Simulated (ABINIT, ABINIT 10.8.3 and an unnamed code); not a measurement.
# Do two plane-wave codes agree on CdS (Hawleyite)?

At matched settings, how closely do two programs agree for CdS (Hawleyite)?

Program: ABINIT 10.8.3 and the unnamed code. Level of theory: PBE and many-body steps on it, plane waves. Results are calculated unless marked as measured.

## 1. The structure

It takes space group F-43m (No. 216, cubic). Conventional cell: a = 5.833 Å, b = 5.833 Å, c = 5.833 Å, α = 90.00°, β = 90.00°, γ = 90.00°. Cd has 4 S at 2.53 Å nearest. S has 4 Cd at 2.53 Å nearest. Farther neighbours and most contacts between anions are not listed.

The cell and positions come from the Crystallography Open Database and are kept as given unless a step says otherwise.

## 2. Empty states on the mesh, 4×4×4 mesh, 363 bands

This step: ABINIT 10.8.3; DFT, PBE, plane waves, norm-conserving pseudopotentials.

The sums over transitions need many empty states on a uniform mesh; this step solves for them.

run.abi reads:

```
acell 3*1.0 Angstrom
rprim 
  -0.000000000000 2.916500000000 2.916500000000
  2.916500000000 -0.000000000000 2.916500000000
  2.916500000000 2.916500000000 -0.000000000000
ntypat 2
znucl 48 16
natom 2
typat 1 2
xred 
  0.000000000000 0.000000000000 0.000000000000
  0.250000000000 0.250000000000 0.250000000000
pp_dirpath "pseudos"
pseudos "Cd.upf, S.upf"
ecut 47
ngkpt 4 4 4
nshiftk 1
shiftk 0 0 0
kptopt 1
chksymbreak 0
iscf -2
irdden 1
istwfk *1
nband 363
nbdbuf 32
tolwfr 1e-09
nstep 60
prtvol 0
indata_prefix "in"
outdata_prefix "out"
tmpdata_prefix "tmp"
```

Command:

```bash
$ OMP_NUM_THREADS=1 mpirun -n 4 abinit run.abi > log
```

Numbers of over 12 decimals in the logs are rounded to 6 here.

The log of the run:

```text
.Version 10.8.3 of ABINIT. v10.8.2 released Aug 2026.

 Symmetries : space group F-4 3 m (#216); Bravais cF (face-center cubic)
[... echo of the input left out ...]
== DATASET  1 ==================================================================
-   mpi_nproc: 4, omp_nthreads: 1 (-1 if OMP is not activated)

--- !DatasetInfo
iteration_state: {dtset: 1, }
dimensions: {natom: 2, nkpt: 8, mband: 363, nsppol: 1, nspinor: 1, nspden: 1, mpw: 5180, }
cutoff_energies: {ecut:  47.0, pawecutdg:  -1.0, }
[...]
7.41827    7.43679    7.43679    7.43679    7.53690    7.59463    7.59463    7.59484
   7.63352    7.63358    7.65873    7.65877    7.66070    7.68006    7.68010    7.68076
   7.78270    7.78340    7.79205
 prteigrs : prtvol=0 or 1, do not print more k-points.

== END DATASET(S) ==============================================================
================================================================================

 -outvars: echo values of variables after computation  --------
            nband         363
             nkpt           8
          spgroup         216
 [... the other variables as echoed above ...]

 Calculation completed.
```

Hardware: 4 MPI ranks of Arm Neoverse V2, shared host.

Numbers from this step:

* gap: 1.145 eV
* k of the valence top: 0, 0, 0
* k of the conduction bottom: 0, 0, 0
* least direct gap: 1.145 eV
* k points computed: 8
* lowest point of the top converged band, above the valence top: 189.0454 eV

On this mesh the gap is 1.145 eV.

The density comes from a self-consistent run that is not shown.

## 3. Screening, 4×4×4 mesh, 142 bands, screening to 176.9 eV

The RPA dielectric matrix is built and inverted for each q.

This step: RPA screening on PBE, plane waves, norm-conserving pseudopotentials.

run.abi, as its differences from that of step 2:

```diff
@@ -20,10 +20,11 @@
 chksymbreak 0
-iscf -2
-irdden 1
 istwfk *1
-nband 363
-nbdbuf 32
-tolwfr 1e-09
-nstep 60
-prtvol 0
+occopt 1
+irdwfk 1
+optdriver 3
+nband 142
+ecuteps 6.5
+inclvkb 2
+awtr 1
+symchi 1
 indata_prefix "in"
```

The log of the run:

```text
.Version 10.8.3 of ABINIT. v10.8.2 released Aug 2026.

 Symmetries : space group F-4 3 m (#216); Bravais cF (face-center cubic)
[... echo of the input left out ...]
== DATASET  1 ==================================================================
-   mpi_nproc: 4, omp_nthreads: 1 (-1 if OMP is not activated)

--- !DatasetInfo
iteration_state: {dtset: 1, }
dimensions: {natom: 2, nkpt: 8, mband: 142, nsppol: 1, nspinor: 1, nspden: 1, mpw: 5180, }
cutoff_energies: {ecut:  47.0, pawecutdg:  -1.0, }
electrons: {nelect:   2.60000000E+01, charge:   0.00000000E+00, occopt:   1.00000000E+00, tsmear:   1.00000000E-02, }

 SCREENING: Calculation of the susceptibility and dielectric matrices

 Based on a program developped by R.W. Godby, V. Olevano, G. Onida, and L. Reining.
 Incorporated in ABINIT by V. Olevano, G.-M. Rignanese, and M. Torrent.
.Using double precision arithmetic ; gwpc =  8

[... cell and pseudopotentials left out ...]
--------------------------------------------------------------------------------

 ==== K-mesh for the wavefunctions ====
 Number of points in the irreducible wedge :     8
[... list of points left out ...]
 Together with 24 symmetry operations and time-reversal symmetry
 yields    64 points in the full Brillouin Zone.

 ==== Q-mesh for the screening function ====
 Number of points in the irreducible wedge :     8
[... list of points left out ...]
 Together with 24 symmetry operations and time-reversal symmetry
 yields    64 points in the full Brillouin Zone.

 setmesh: FFT mesh size selected  =    36x   36x   36
          total number of points  =        46656

 vcoul_init : cutoff-mode = AUXILIARY_FUNCTION
 q-points for optical limit:   1
     1)      0.000010    0.000020    0.000030

- screening: taking advantage of time-reversal symmetry
- Maximum band index for partially occupied states nbvw = 13
- Remaining bands to be divided among processors   nbcw = 129
- Number of bands treated by each node ~32

 Number of electrons calculated from density =   26.0000; Expected =   26.0000
 average of density, n =  0.077653
 r_s =    1.4541
 omega_plasma =   26.8804 [eV]

 calculating chi0 at frequencies [eV] :
  1    0.000000E+00    0.000000E+00
  2    0.000000E+00    2.688042E+01

--------------------------------------------------------------------------------
  q-point number  1        q = ( 0.000000, 0.000000, 0.000000) [r.l.u.]
--------------------------------------------------------------------------------
[... chi0 elements left out ...]
 For q-point:  0.000010 0.000020 0.000030
  dielectric constant =  11.0704
  dielectric constant without local fields =  11.7792

  Average fulfillment of the sum rule on Im[epsilon] for q-point    1 :     71.55  [%]
[... wings left out ...]
  q-point number  2        q = ( 0.250000, 0.000000, 0.000000) [r.l.u.]
--------------------------------------------------------------------------------
[... chi0 elements left out ...]
  Average fulfillment of the sum rule on Im[epsilon] for q-point    2 :     81.89  [%]

 [... 6 further q-points ...]
```

Numbers from this step:

| Quantity | Value |
| --- | --- |
| ε∞ with local fields, on this mesh, along the program's q direction | 11.07 |
| the same without local fields | 11.78 |
| plasma frequency | 26.88 eV |
| plane waves in the screening matrix | 283 |

Local fields lower ε∞ by 6 %. On a Γ-centred mesh this coarse the value itself is usually too large, while a short band sum pulls it down.

## 4. ABINIT, norm-conserving, Godby-Needs plasmon pole

The self-energy is evaluated for the states that the input lists, and the levels follow from it, in one-shot runs by the linearised quasiparticle equation.

This step: G0W0 on PBE, plane waves, norm-conserving pseudopotentials.

run.abi, as its differences from that of step 3:

```diff
@@ -23,8 +23,15 @@
 irdwfk 1
-optdriver 3
+optdriver 4
 nband 142
+gwcalctyp 0
+ecutsigx 47
+symsigma 1
+nkptgw 1
+kptgw 
+  0.0000000000 0.0000000000 0.0000000000
+bdgw 
+  11 17
 ecuteps 6.5
-inclvkb 2
-awtr 1
-symchi 1
+irdscr 1
+ppmodel 1
 indata_prefix "in"
```

The log of the run:

```text
.Version 10.8.3 of ABINIT. v10.8.2 released Aug 2026.

 Symmetries : space group F-4 3 m (#216); Bravais cF (face-center cubic)
[... echo of the input left out ...]
== DATASET  1 ==================================================================
-   mpi_nproc: 4, omp_nthreads: 1 (-1 if OMP is not activated)

--- !DatasetInfo
iteration_state: {dtset: 1, }
dimensions: {natom: 2, nkpt: 8, mband: 142, nsppol: 1, nspinor: 1, nspden: 1, mpw: 5180, }
cutoff_energies: {ecut:  47.0, pawecutdg:  -1.0, }
electrons: {nelect:   2.60000000E+01, charge:   0.00000000E+00, occopt:   1.00000000E+00, tsmear:   1.00000000E-02, }

 SIGMA: Calculation of the GW corrections

 Based on a program developped by R.W. Godby, V. Olevano, G. Onida, and L. Reining.
 Incorporated in ABINIT by V. Olevano, G.-M. Rignanese, and M. Torrent.
.Using double precision arithmetic ; gwpc =  8

[... cell and pseudopotentials left out ...]
--------------------------------------------------------------------------------

 ==== K-mesh for the wavefunctions ====
 Number of points in the irreducible wedge :     8
[... list of points left out ...]
 Together with 24 symmetry operations and time-reversal symmetry
 yields    64 points in the full Brillouin Zone.

 ==== Q-mesh for screening function ====
 Number of points in the irreducible wedge :     8
[... list of points left out ...]
 Together with 24 symmetry operations and time-reversal symmetry
 yields    64 points in the full Brillouin Zone.

 vcoul_init : cutoff-mode = AUXILIARY_FUNCTION
 q-points for optical limit:   1
     1)      0.000010    0.000020    0.000030
 setmesh: FFT mesh size selected  =    50x   50x   50
          total number of points  =       125000

 Number of electrons calculated from density =   26.0000; Expected =   26.0000
 average of density, n =  0.077653
 r_s =    1.4541
 omega_plasma =   26.8804 [eV]

 === KS Band Gaps ===
  >>>> For spin  1
   Minimum direct gap =   1.1447 [eV], located at k-point      :   0.0000  0.0000  0.0000
   Fundamental gap    =   1.1447 [eV], Top of valence bands at :   0.0000  0.0000  0.0000
                                       Bottom of conduction at :   0.0000  0.0000  0.0000
 SIGMA fundamental parameters:
 PLASMON POLE MODEL  1
 number of plane-waves for SigmaX                 5065
 number of plane-waves for SigmaC and W            283
 number of plane-waves for wavefunctions          5065
 number of bands                                   142
 number of independent spin polarizations            1
 number of spinorial components                      1
 number of k-points in IBZ                           8
 number of q-points in IBZ                           8
 number of symmetry operations                      24
 number of k-points in BZ                           64
 number of q-points in BZ                           64
 number of frequencies for dSigma/dE                 9
 frequency step for dSigma/dE [eV]                0.25
 number of omega for Sigma on real axis              0
 max omega for Sigma on real axis  [eV]           0.00
 zcut for avoiding poles [eV]                     0.10

 EPSILON^-1 parameters (SCR file):
 dimension of the eps^-1 matrix on file            283
 dimension of the eps^-1 matrix used               283
 number of plane-waves for wavefunctions          5065
 number of bands                                   142
 number of q-points in IBZ                           8
 number of frequencies                               2
 number of real frequencies                          1
 number of imag frequencies                          1

 matrix elements of self-energy operator (all in [eV])

 Perturbative Calculation

--- !SelfEnergy_ee
iteration_state: {dtset: 1, }
kpoint     : [   0.000,    0.000,    0.000, ]
spin       : 1
KS_gap     :    1.145
QP_gap     :    2.098
Delta_QP_KS:    0.953
data: !SigmaeeData |
     Band     E0 <VxcDFT>   SigX SigC(E0)      Z dSigC/dE  Sig(E)    E-E0       E
       11   4.366 -15.389 -18.420   1.995   0.781  -0.280 -16.198  -0.809   3.557
       12   4.366 -15.389 -18.420   1.995   0.781  -0.280 -16.198  -0.809   3.557
       13   4.366 -15.389 -18.420   1.995   0.781  -0.280 -16.198  -0.809   3.557
       14   5.511 -10.636  -6.668  -3.791   0.812  -0.231 -10.492   0.144   5.655
       15  10.897 -10.642  -5.801  -4.356   0.810  -0.235 -10.249   0.393  11.290
       16  10.897 -10.642  -5.801  -4.356   0.810  -0.235 -10.249   0.393  11.290
       17  10.897 -10.642  -5.801  -4.356   0.810  -0.235 -10.249   0.393  11.290

== END DATASET(S) ==============================================================
================================================================================

 -outvars: echo values of variables after computation  --------
           etotal      0.0000000000E+00
            nband         142
             nkpt           8
          spgroup         216
 [... the other variables as echoed above ...]

 Calculation completed.
```

This step gave:

```
G0W0 gap on the points computed              : 2.098 eV
starting gap on the mesh                     : 1.145 eV
k of the valence top                         : 0, 0, 0
k of the conduction bottom                   : 0, 0, 0
Z at the valence top                         : 0.781
Z at the conduction bottom                   : 0.812
least direct G0W0 gap on the computed points : 2.098 eV
```

The gap on the mesh goes from 1.14 eV to 2.10 eV, a correction of +0.95 eV.

## 5. The unnamed code, norm-conserving, Godby-Needs plasmon pole

This step: unnamed code; G0W0 on PBE, plane waves, norm-conserving pseudopotentials.

Now the one-shot GW correction: screening in the RPA, then the self-energy of the levels asked for.

input.yaml reads:

```yaml
crystal:
  lattice:
    - [0.0, 2.9165, 2.9165]
    - [2.9165, 0.0, 2.9165]
    - [2.9165, 2.9165, 0.0]
  atoms:
    - { symbol: Cd, position: [0.0, 0.0, 0.0] }
    - { symbol: S, position: [0.25, 0.25, 0.25] }
kpoints:
  mp_grid: { grid: [4, 4, 4] }
hamiltonian:
  xc: pbe
  pseudopotentials: { kind: nc, accuracy: standard }
scf:
  occupations: { method: fixed }
gw:
  n_empty_bands: 129
  ecut_chi: 176.87
  qp_bands: [v2, c2]
  qp_kpoints: [[0.0, 0.0, 0.0]]
  screening: { model: godby_needs }
  pair_densities: pseudo
  plasmon_pole_fit_frequency: 26.8804
basis:
  ecutwfc: 1278.94
```

Command:

```bash
$ dft run input.yaml --threads 4 --pin off --max-ram 14745MiB --backend cpu --events-out ev --progress --plain --runs-dir out
```

The log of the run:

```text
Warning: basis.ecutwfc = 1278.94 eV is below the records' recommended 1387.780699 eV, and the density's cutoff is lower with it unless basis.ecutrho_ratio is high enough to keep the records' density cutoff: compare with a run at a higher cutoff
Engine: dft, aarch64-unknown-linux-gnu
Pseudopotentials: kind: nc
Pseudopotential: Cd, nc, valence charge 20, recommended cutoff 1387.780699 eV (normal), Cd.nc.paw (PseudoDojo's, or run here from an input of PseudoDojo's; its table is named by hamiltonian.pseudopotentials.accuracy)
Pseudopotential: S, nc, valence charge 6, recommended cutoff 770 eV (normal), S.nc.paw (PseudoDojo's, or run here from an input of PseudoDojo's; its table is named by hamiltonian.pseudopotentials.accuracy)
Functional definition: PBE
  parameter kappa = 0.804
  parameter beta = 0.066725
  exchange = pbe_x(kappa = kappa, mu = beta*pi^2/3)
  correlation = pbe_c(beta = beta)
Crystal: 2 atoms, lattice volume = 49.615 Å³
Basis set: ecut = 1278.94 eV, 5065 PW (Γ)
Bands: 17, of which v1, the nominal top of the filled ones, is band 13 counted from 1 (12 counted from 0)
Symmetry: 24 space group operations
Space group: F-43m (ITA 216), of the structure as read, at distance tolerance 3.7e-5 Å
k-points: 8 of 64 (time reversal used)
Non-local potential: Cd, projectors of the file, l = 0: 2, l = 1: 2, l = 2: 2
Non-local potential: S, projectors of the file, l = 0: 2, l = 1: 2, l = 2: 2
Initial density: superposition of atomic densities (chi_scale 0.1, normalization cell, long waves kept (reshape's long-wave potential 0.00 eV rms))
Initial wavefunctions: pseudopotential atomic-orbital guess
Functional: x = pbe(κ = 0.804, μ = 0.219515), c = pbe(β = 0.066725)
SCF iter   1: F=—  HF=-5071.850339 eV  |F-HF|=—  |Δ(HF+E_count)|=         —  Δρ=3.42e-2  dr2=4.35e-1  ethr=3.10e-3  ⟨swp⟩=5.8  Hψ=675  notcnv=0  defer=7
preconditioner: auto → none  [insulator: Δε(μ)=1.359 eV  Ē_g=12.600 eV  n_scr=14 (ndim 8)  ℏωp=22.4 eV  f_vac=0.068  ε∞_Penn≈4.2]
SCF iter   2: F=—  HF=-5071.747016 eV  |F-HF|=—  |Δ(HF+E_count)|=   1.03e-1  Δρ=1.22e-2  dr2=3.33e-2  ethr=1.67e-3  ⟨swp⟩=2.5  Hψ=290  notcnv=0  defer=13
SCF iter   3: F=—  HF=-5071.747034 eV  |F-HF|=—  |Δ(HF+E_count)|=   1.76e-5  Δρ=5.27e-3  dr2=6.72e-3  ethr=1.28e-4  ⟨swp⟩=2.1  Hψ=258  notcnv=0  defer=13
SCF iter   4: F=—  HF=-5071.748127 eV  |F-HF|=—  |Δ(HF+E_count)|=   1.09e-3  Δρ=1.43e-3  dr2=9.37e-4  ethr=2.58e-5  ⟨swp⟩=2.6  Hψ=230  notcnv=0  defer=13
SCF iter   5: F=—  HF=-5071.747836 eV  |F-HF|=—  |Δ(HF+E_count)|=   2.92e-4  Δρ=2.43e-4  dr2=1.05e-5  ethr=3.61e-6  ⟨swp⟩=2.0  Hψ=254  notcnv=0  defer=16
SCF iter   6: F=—  HF=-5071.747848 eV  |F-HF|=—  |Δ(HF+E_count)|=   1.26e-5  Δρ=4.16e-5  dr2=2.73e-7  ethr=4.02e-8  ⟨swp⟩=2.0  Hψ=213  notcnv=0  defer=10
SCF iter   7: F=-5071.747849 eV  HF=-5071.747849 eV  |F-HF|=3.27e-9  |Δ(HF+E_count)|=   1.26e-7  Δρ=1.17e-5  dr2=1.55e-8  ethr=3.85e-10  ⟨swp⟩=8.0  Hψ=743  notcnv=0
SCF 1 converged in 7 iterations: F = -5071.747849 eV  dr2 = 1.55e-8
NSCF: frozen V_eff on 8 k-points
G₀W₀ screening: q 1/8
[... further progress lines ...]
NSCF: frozen V_eff on 1 k-points
SCF converged after 7 iterations
Free energy (F): -5071.747849 eV
Harris-Foulkes:  -5071.747849 eV  (|F-HF|=3.27e-9)
Internal energy: -5071.747849 eV  (E = F + TS)
E sigma→0 (E₀):  -5071.747849 eV
Fermi energy:    7.002095 eV
--- Per-component energies (eV) ---
  E_band       = -505.060681
  E_kinetic    = 1779.769431
  E_local      = -5331.094339  (includes V_loc(G=0)·N_el)
  E_nonlocal   = 156.278596
  E_hartree    = 1773.673636
  E_xc         = -745.393874
  E_vxc        = -657.356706  (∫ρ·V_xc dr)
  E_ewald      = -2704.981299
  E_smearing   = -0.000000  (= −TS)
  E_closure    = 0.000000  (closes the sum)
  Σ components = -5071.747849   (vs F -5071.747849, Δ=0.00e0)
--- Band table (eV; the first three rows and the last of 8) ---
  k-point 0: bands = [... 9 lower, -0.2632, 7.0021, 7.0021, 7.0021, 8.1368, 13.5197, 13.5197, 13.5197]
  k-point 1: bands = [... 9 lower, -0.2589, 4.5071, 6.6055, 6.6055, 9.7731, 13.2728, 14.0225, 14.0225]
  k-point 2: bands = [... 9 lower, 0.1189, 2.5998, 6.2507, 6.2507, 10.0047, 13.9868, 13.9868, 14.4605]
  k-point 7: bands = [... 9 lower, 0.3695, 3.1000, 4.7370, 4.8140, 12.4186, 12.4244, 14.2187, 15.0357]
--- G₀W₀: ω_p = 26.8804 eV, 64 q-points, 129 empty bands' worth ---
  eigenvalues of the whole cell's RPA ε∞ on this k-mesh (on a slab, of 1 + 4πα/V) = 10.7156, 10.7156, 10.7156; static W/v taken at q = 0 is 0.093322
  GN-PPA: 975336/4458637 pairs with Re ω̃² < 0 across q-mesh
  bands read: the sum over 142 bands ends inside a degenerate multiplet in 2 slots, whose members it reads at an even weight; the widest, k=2: bands 142 to 143 (counted from 1) at 1/2 each
    ik  band        ε_KS         Σx   Σc(E_QP)       V_xc       Z   E_QP_lin       E_QP  E_QP is
     0    12      7.0021   -18.5123     2.3183   -15.3762  0.7788     6.1801     6.1842  root
     0    13      7.0021   -18.5123     2.3183   -15.3762  0.7788     6.1801     6.1842  root
     0    14      8.1368    -6.6783    -3.8805   -10.6441  0.8117     8.2222     8.2221  root
     0    15     13.5197    -5.8031    -4.4752   -10.6424  0.8074    13.8848    13.8838  root
```

The job ended after 14 s (4 threads; peak memory 0.93 GiB; 49 s of CPU time).

This step gave:

```
G0W0 gap on the points computed : 2.038 eV
starting gap on the mesh        : 1.135 eV
Z at the valence top            : 0.7788
Z at the conduction bottom      : 0.8117
k of the valence top            : 0, 0, 0
k of the conduction bottom      : 0, 0, 0
gap by the linearised equation  : 2.042 eV
```

Against G0W0 in ABINIT (4×4×4 mesh, 142 bands, screening to 176.9 eV, Godby-Needs plasmon pole), the gap moves by −0.060 eV.

(Part 1 of 2 ends here.)

[Paths, hosts, dates, memory and timing lines, banners, echoed tables and standing remarks are left out of the program output.]

[Logs are printed without paths, hosts, clocks, repeated set-up lines and the standing remarks that a program may print on its own settings, such as how far it seeks lower states.]

[Runs of the session that timed out or met a known fault of the program may be left out.]

[Hosts, paths, dates, database ids (printed as entryN), source tags and the programs' standing remarks are cut or masked in the printed files.]

[G0W0 gaps are taken among the corrected bands and points alone; a level outside them can change the order at an edge.]

[Where the unnamed code stands beside ABINIT at settings called matched, ABINIT's density can come from a denser mesh and the files from another edition; pairs whose starting gaps differed by over 0.03 eV were left out, so agreement reads better than it is.]
